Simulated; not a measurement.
# Ca2MnReO6: which magnetic order is lowest, part 2 of 2

Wanted: the moments of Ca2MnReO6 and the energy of each order that was tried.

Plane-wave spin-polarised DFT; first run at PBEsol with U = 4 eV on Mn d and U = 1.5 eV on Re d; each input names its own settings.

So far, largest site moment (μB): step 2 (run 1 (ferro ++++)) 3.99; step 3 (run 2 (antiferro +−−+)) 3.97; step 4 (run 3 (antiferro +−+−)) 3.98; step 5 (order 4, typed as ferri +++−) 3.98; step 6 (order 5, typed as ferri +−++) 3.98.

In doubt: couplings from runs with rigid moments are approximate, which bears on exchange couplings and what follows from them.

## 7. Order 6, typed as ferro ++++

An open shell under U can end in several orbital states, so this order is run again from the occupation matrices of the lowest run so far.

Input file input.yaml:

```yaml
crystal:
  lattice:
    - [5.4297414462, 0.0, 0.0]
    - [0.0, 5.61002831, 0.0]
    - [-5.3455257911, 0.0, 7.7237807153]
  atoms:
    - { symbol: Ca, position: [0.26648607, 0.94274993, 0.75432795] }
    - { symbol: Ca, position: [0.26648607, 0.55725007, 0.25432795] }
    - { symbol: Ca, position: [0.73351393, 0.05725007, 0.24567205] }
    - { symbol: Ca, position: [0.73351393, 0.44274993, 0.74567205] }
    - { symbol: Mn, position: [0.5, 0.5, 0.0], spin: 4.5 }
    - { symbol: Mn, position: [0.5, 0.0, 0.5], spin: 4.5 }
    - { symbol: Re, position: [0.0, 0.5, 0.5], spin: 2.0 }
    - { symbol: Re, position: [0.0, 0.0, 0.0], spin: 2.0 }
    - { symbol: O, position: [0.22930739, 0.21795297, 0.55019313] }
    - { symbol: O, position: [0.22930739, 0.28204703, 0.05019313] }
    - { symbol: O, position: [0.77069261, 0.78204703, 0.44980687] }
    - { symbol: O, position: [0.77069261, 0.71795297, 0.94980687] }
    - { symbol: O, position: [0.34158529, 0.69325213, 0.54696204] }
    - { symbol: O, position: [0.34158529, 0.80674787, 0.04696204] }
    - { symbol: O, position: [0.65841471, 0.30674787, 0.45303796] }
    - { symbol: O, position: [0.65841471, 0.19325213, 0.95303796] }
    - { symbol: O, position: [0.15112991, 0.53103709, 0.74467193] }
    - { symbol: O, position: [0.15112991, 0.96896291, 0.24467193] }
    - { symbol: O, position: [0.84887009, 0.46896291, 0.25532807] }
    - { symbol: O, position: [0.84887009, 0.03103709, 0.75532807] }
magnetization:
  spin_polarized: true
kpoints:
  mp_grid: { grid: [6, 4, 4] }
hamiltonian:
  xc: pbesol
  hubbard:
    occupation_matrices:
      a4_more:
        matrix:
          - [0.9514, 0.011, -0.0047, 0.0011, -0.0043]
          - [0.011, 0.9899, -0.0008, 0.0017, 0.0036]
          - [-0.0047, -0.0008, 0.9913, 0.0002, -0.0038]
          - [0.0011, 0.0017, 0.0002, 0.9928, -0.0052]
          - [-0.0043, 0.0036, -0.0038, -0.0052, 0.9576]
      a4_less:
        matrix:
          - [0.1207, -0.0254, 0.0132, 0.0045, 0.0058]
          - [-0.0254, 0.0555, -0.0021, -0.0034, 0.001]
          - [0.0132, -0.0021, 0.0552, 0.0001, 0.0137]
          - [0.0045, -0.0034, 0.0001, 0.0485, 0.0231]
          - [0.0058, 0.001, 0.0137, 0.0231, 0.101]
      a5_more:
        matrix:
          - [0.9514, 0.011, 0.0047, 0.0011, 0.0043]
          - [0.011, 0.9899, 0.0008, 0.0017, -0.0036]
          - [0.0047, 0.0008, 0.9913, -0.0002, -0.0038]
          - [0.0011, 0.0017, -0.0002, 0.9928, 0.0052]
          - [0.0043, -0.0036, -0.0038, 0.0052, 0.9576]
      a5_less:
        matrix:
          - [0.1207, -0.0254, -0.0132, 0.0045, -0.0058]
          - [-0.0254, 0.0555, 0.0021, -0.0034, -0.001]
          - [-0.0132, 0.0021, 0.0552, -0.0001, 0.0137]
          - [0.0045, -0.0034, -0.0001, 0.0485, -0.0231]
          - [-0.0058, -0.001, 0.0137, -0.0231, 0.101]
      a6_more:
        matrix:
          - [0.4723, -0.1016, -0.0695, -0.0557, -0.0005]
          - [-0.1016, 0.6998, 0.1892, 0.1285, 0.0118]
          - [-0.0695, 0.1892, 0.6006, 0.0938, 0.0029]
          - [-0.0557, 0.1285, 0.0938, 0.5736, -0.0006]
          - [-0.0005, 0.0118, 0.0029, -0.0006, 0.437]
      a6_less:
        matrix:
          - [0.4199, 0.0089, 0.0075, 0.0117, 0.0017]
          - [0.0089, 0.4102, -0.0318, -0.0027, -0.0067]
          - [0.0075, -0.0318, 0.4041, 0.0056, -0.0052]
          - [0.0117, -0.0027, 0.0056, 0.3884, 0.0089]
          - [0.0017, -0.0067, -0.0052, 0.0089, 0.4164]
      a7_more:
        matrix:
          - [0.4723, -0.1016, 0.0695, -0.0557, 0.0005]
          - [-0.1016, 0.6998, -0.1892, 0.1285, -0.0118]
          - [0.0695, -0.1892, 0.6006, -0.0938, 0.0029]
          - [-0.0557, 0.1285, -0.0938, 0.5736, 0.0006]
          - [0.0005, -0.0118, 0.0029, 0.0006, 0.437]
      a7_less:
        matrix:
          - [0.4199, 0.0089, -0.0075, 0.0117, -0.0017]
          - [0.0089, 0.4102, 0.0318, -0.0027, 0.0067]
          - [-0.0075, 0.0318, 0.4041, -0.0056, -0.0052]
          - [0.0117, -0.0027, -0.0056, 0.3884, -0.0089]
          - [-0.0017, 0.0067, -0.0052, -0.0089, 0.4164]
    sites:
      - { site: 4, l: d, u_eff: 4.0, starting_ns: [{ spin: up, occupation_matrix: a4_more }, { spin: down, occupation_matrix: a4_less }] }
      - { site: 5, l: d, u_eff: 4.0, starting_ns: [{ spin: up, occupation_matrix: a5_more }, { spin: down, occupation_matrix: a5_less }] }
      - { site: 6, l: d, u_eff: 1.5, starting_ns: [{ spin: up, occupation_matrix: a6_more }, { spin: down, occupation_matrix: a6_less }] }
      - { site: 7, l: d, u_eff: 1.5, starting_ns: [{ spin: up, occupation_matrix: a7_more }, { spin: down, occupation_matrix: a7_less }] }
    projectors: ortho-atomic
scf:
  occupations: { method: fermi_dirac, width: 0.05 }
  lower_state_search: "off"
checkpoint:
  write: ground.run
  compress: false
  write_wavefunctions: false
  write_every: 100000
```

Started as:

```bash
$ dft run input.yaml --threads 16 --pin off --max-ram 30720MiB --backend cpu --events-out ev --progress --plain --runs-dir out
```

It took 20 s on 16 threads of Arm Neoverse V1, shared host; peak memory 3.5 GiB; 5 min of CPU time.

The run ends ferromagnetic, with moments up to 3.99 μB.

It ends on the same state as the earlier run of this order.

## 8. Energies of the orders

Lowest of the starts tried; no proof of the ground state. Ranking, by row:

```
   typed order        final state  order kept  energy over the lowest (meV an atom)  energy (meV a magnetic atom)  largest moment (μB)  net moment (μB a cell)  atoms
antiferro +--+  antiferromagnetic         yes                                     0                             0                3.975                       0     20
    ferri +-++      ferrimagnetic         yes                                 0.561                         2.805                3.983                   1.999     20
    ferri +++-      ferrimagnetic         yes                                 2.429                         12.14                3.983                   9.818     20
antiferro +-+-  antiferromagnetic         yes                                  2.52                          12.6                3.977                       0     20
    ferro ++++      ferromagnetic         yes                                 6.705                         33.53                3.987                      12     20
```

## 9. Check by the couplings

Couplings from a run on the lowest state (rigid moments), for some of the shells:

```
 pair  distance (Å)  mean J (meV)  range within the shell (meV)
Mn–Mn          5.43         -1.22                             0
Mn–Mn          5.47        -0.128                             0
Mn–Mn          5.51         0.165                             0
Mn–Mn          5.61         -1.36                             0
Mn–Mn          7.72        -0.615                             0
Mn–Mn          7.81         -1.53                          0.24
Mn–Mn          9.39        2.0e-4                             0
Mn–Mn          9.40        7.5e-4                             0
```

With E = −Σ J e·e over ordered pairs, summed pair by pair out to 11.02 Å, the orders cost (meV a magnetic atom):

```csv
typed order,self-consistent,from the couplings
antiferro +--+,0.0,0.0
ferri +-++,2.8,0.0
ferri +++-,12.1,-0.3
antiferro +-+-,12.6,0.0
ferro ++++,33.5,-0.3
```

## 10. Results

| Item | Value |
| --- | --- |
| lowest state found | antiferromagnetic (typed antiferro +−−+) |
| largest site moment in that state | 3.97 μB |
| net moment a cell in that state | 0 μB |
| next state | ferrimagnetic, 2.80 meV a magnetic atom higher |

Of the runs that finished, the antiferromagnetic state from the start «antiferro +−−+» lies lowest, with moments up to 3.97 μB, 2.8 meV a magnetic atom below the next, a ferrimagnetic state. A coupling run on the lowest state with moments reads a negative rotation (-42 meV a cell at q = (-0.50, 0.00, 0.00) of its cell, a point of a coarse mesh), so another order, collinear or not, may lie lower; for orders in the ranking the self-consistent energies outweigh this reading. The couplings rank the orders otherwise than the self-consistent runs; why was not tested. These are free energies at a smearing of 0.05 eV.

What this leaves open: Only free energies at a smearing of 0.05 eV are compared; with states at the Fermi level the differences shift at zero width. Only the starts of this study were tried, which is no proof of the ground state: further patterns and wavevectors are not in the ranking. Computed site moments are spin alone, inside a sphere; measured ones hold the orbital part as well. The cell is a computed entry of a database, at its computed volume; whether it is the phase that this substance takes at low temperature was not checked, so the results belong to this structure alone. The self-consistent state leaves out spin–orbit coupling, though moments sit on 4d or 5d atoms. The program's own search for lower states was off in the run that this rests on. The orders may have ended in unlike orbital states under U, so the ranking may not be one of magnetic orders alone and the state may not be the lowest.

Calculation against experiment:

```
        quantity  measured  PBEsol with U = 4 eV on Mn d and U = 1.5 eV on Re d
moment (Mn) (μB)      4.35                                        3.97 (-8.6 %)
```

Measured values from arxiv:1802.02815 (2018).

How well it matches: The moment is off by -8.6 %. No cell relaxation is part of this session.

[Logs and program files are shortened in this print: banners, set-up blocks, solver, clock and traceback lines can be left out without a mark of their own.]

[Logs are printed without paths, hosts, clocks, repeated set-up lines and the standing remarks that a program may print on its own settings, such as how far it seeks lower states.]

[Hosts, paths, dates, database ids (printed as entryN), source tags and the programs' standing remarks are cut or masked in the printed files.]

[Where a cell is said to come from a database of computed structures, the database is the Materials Project.]
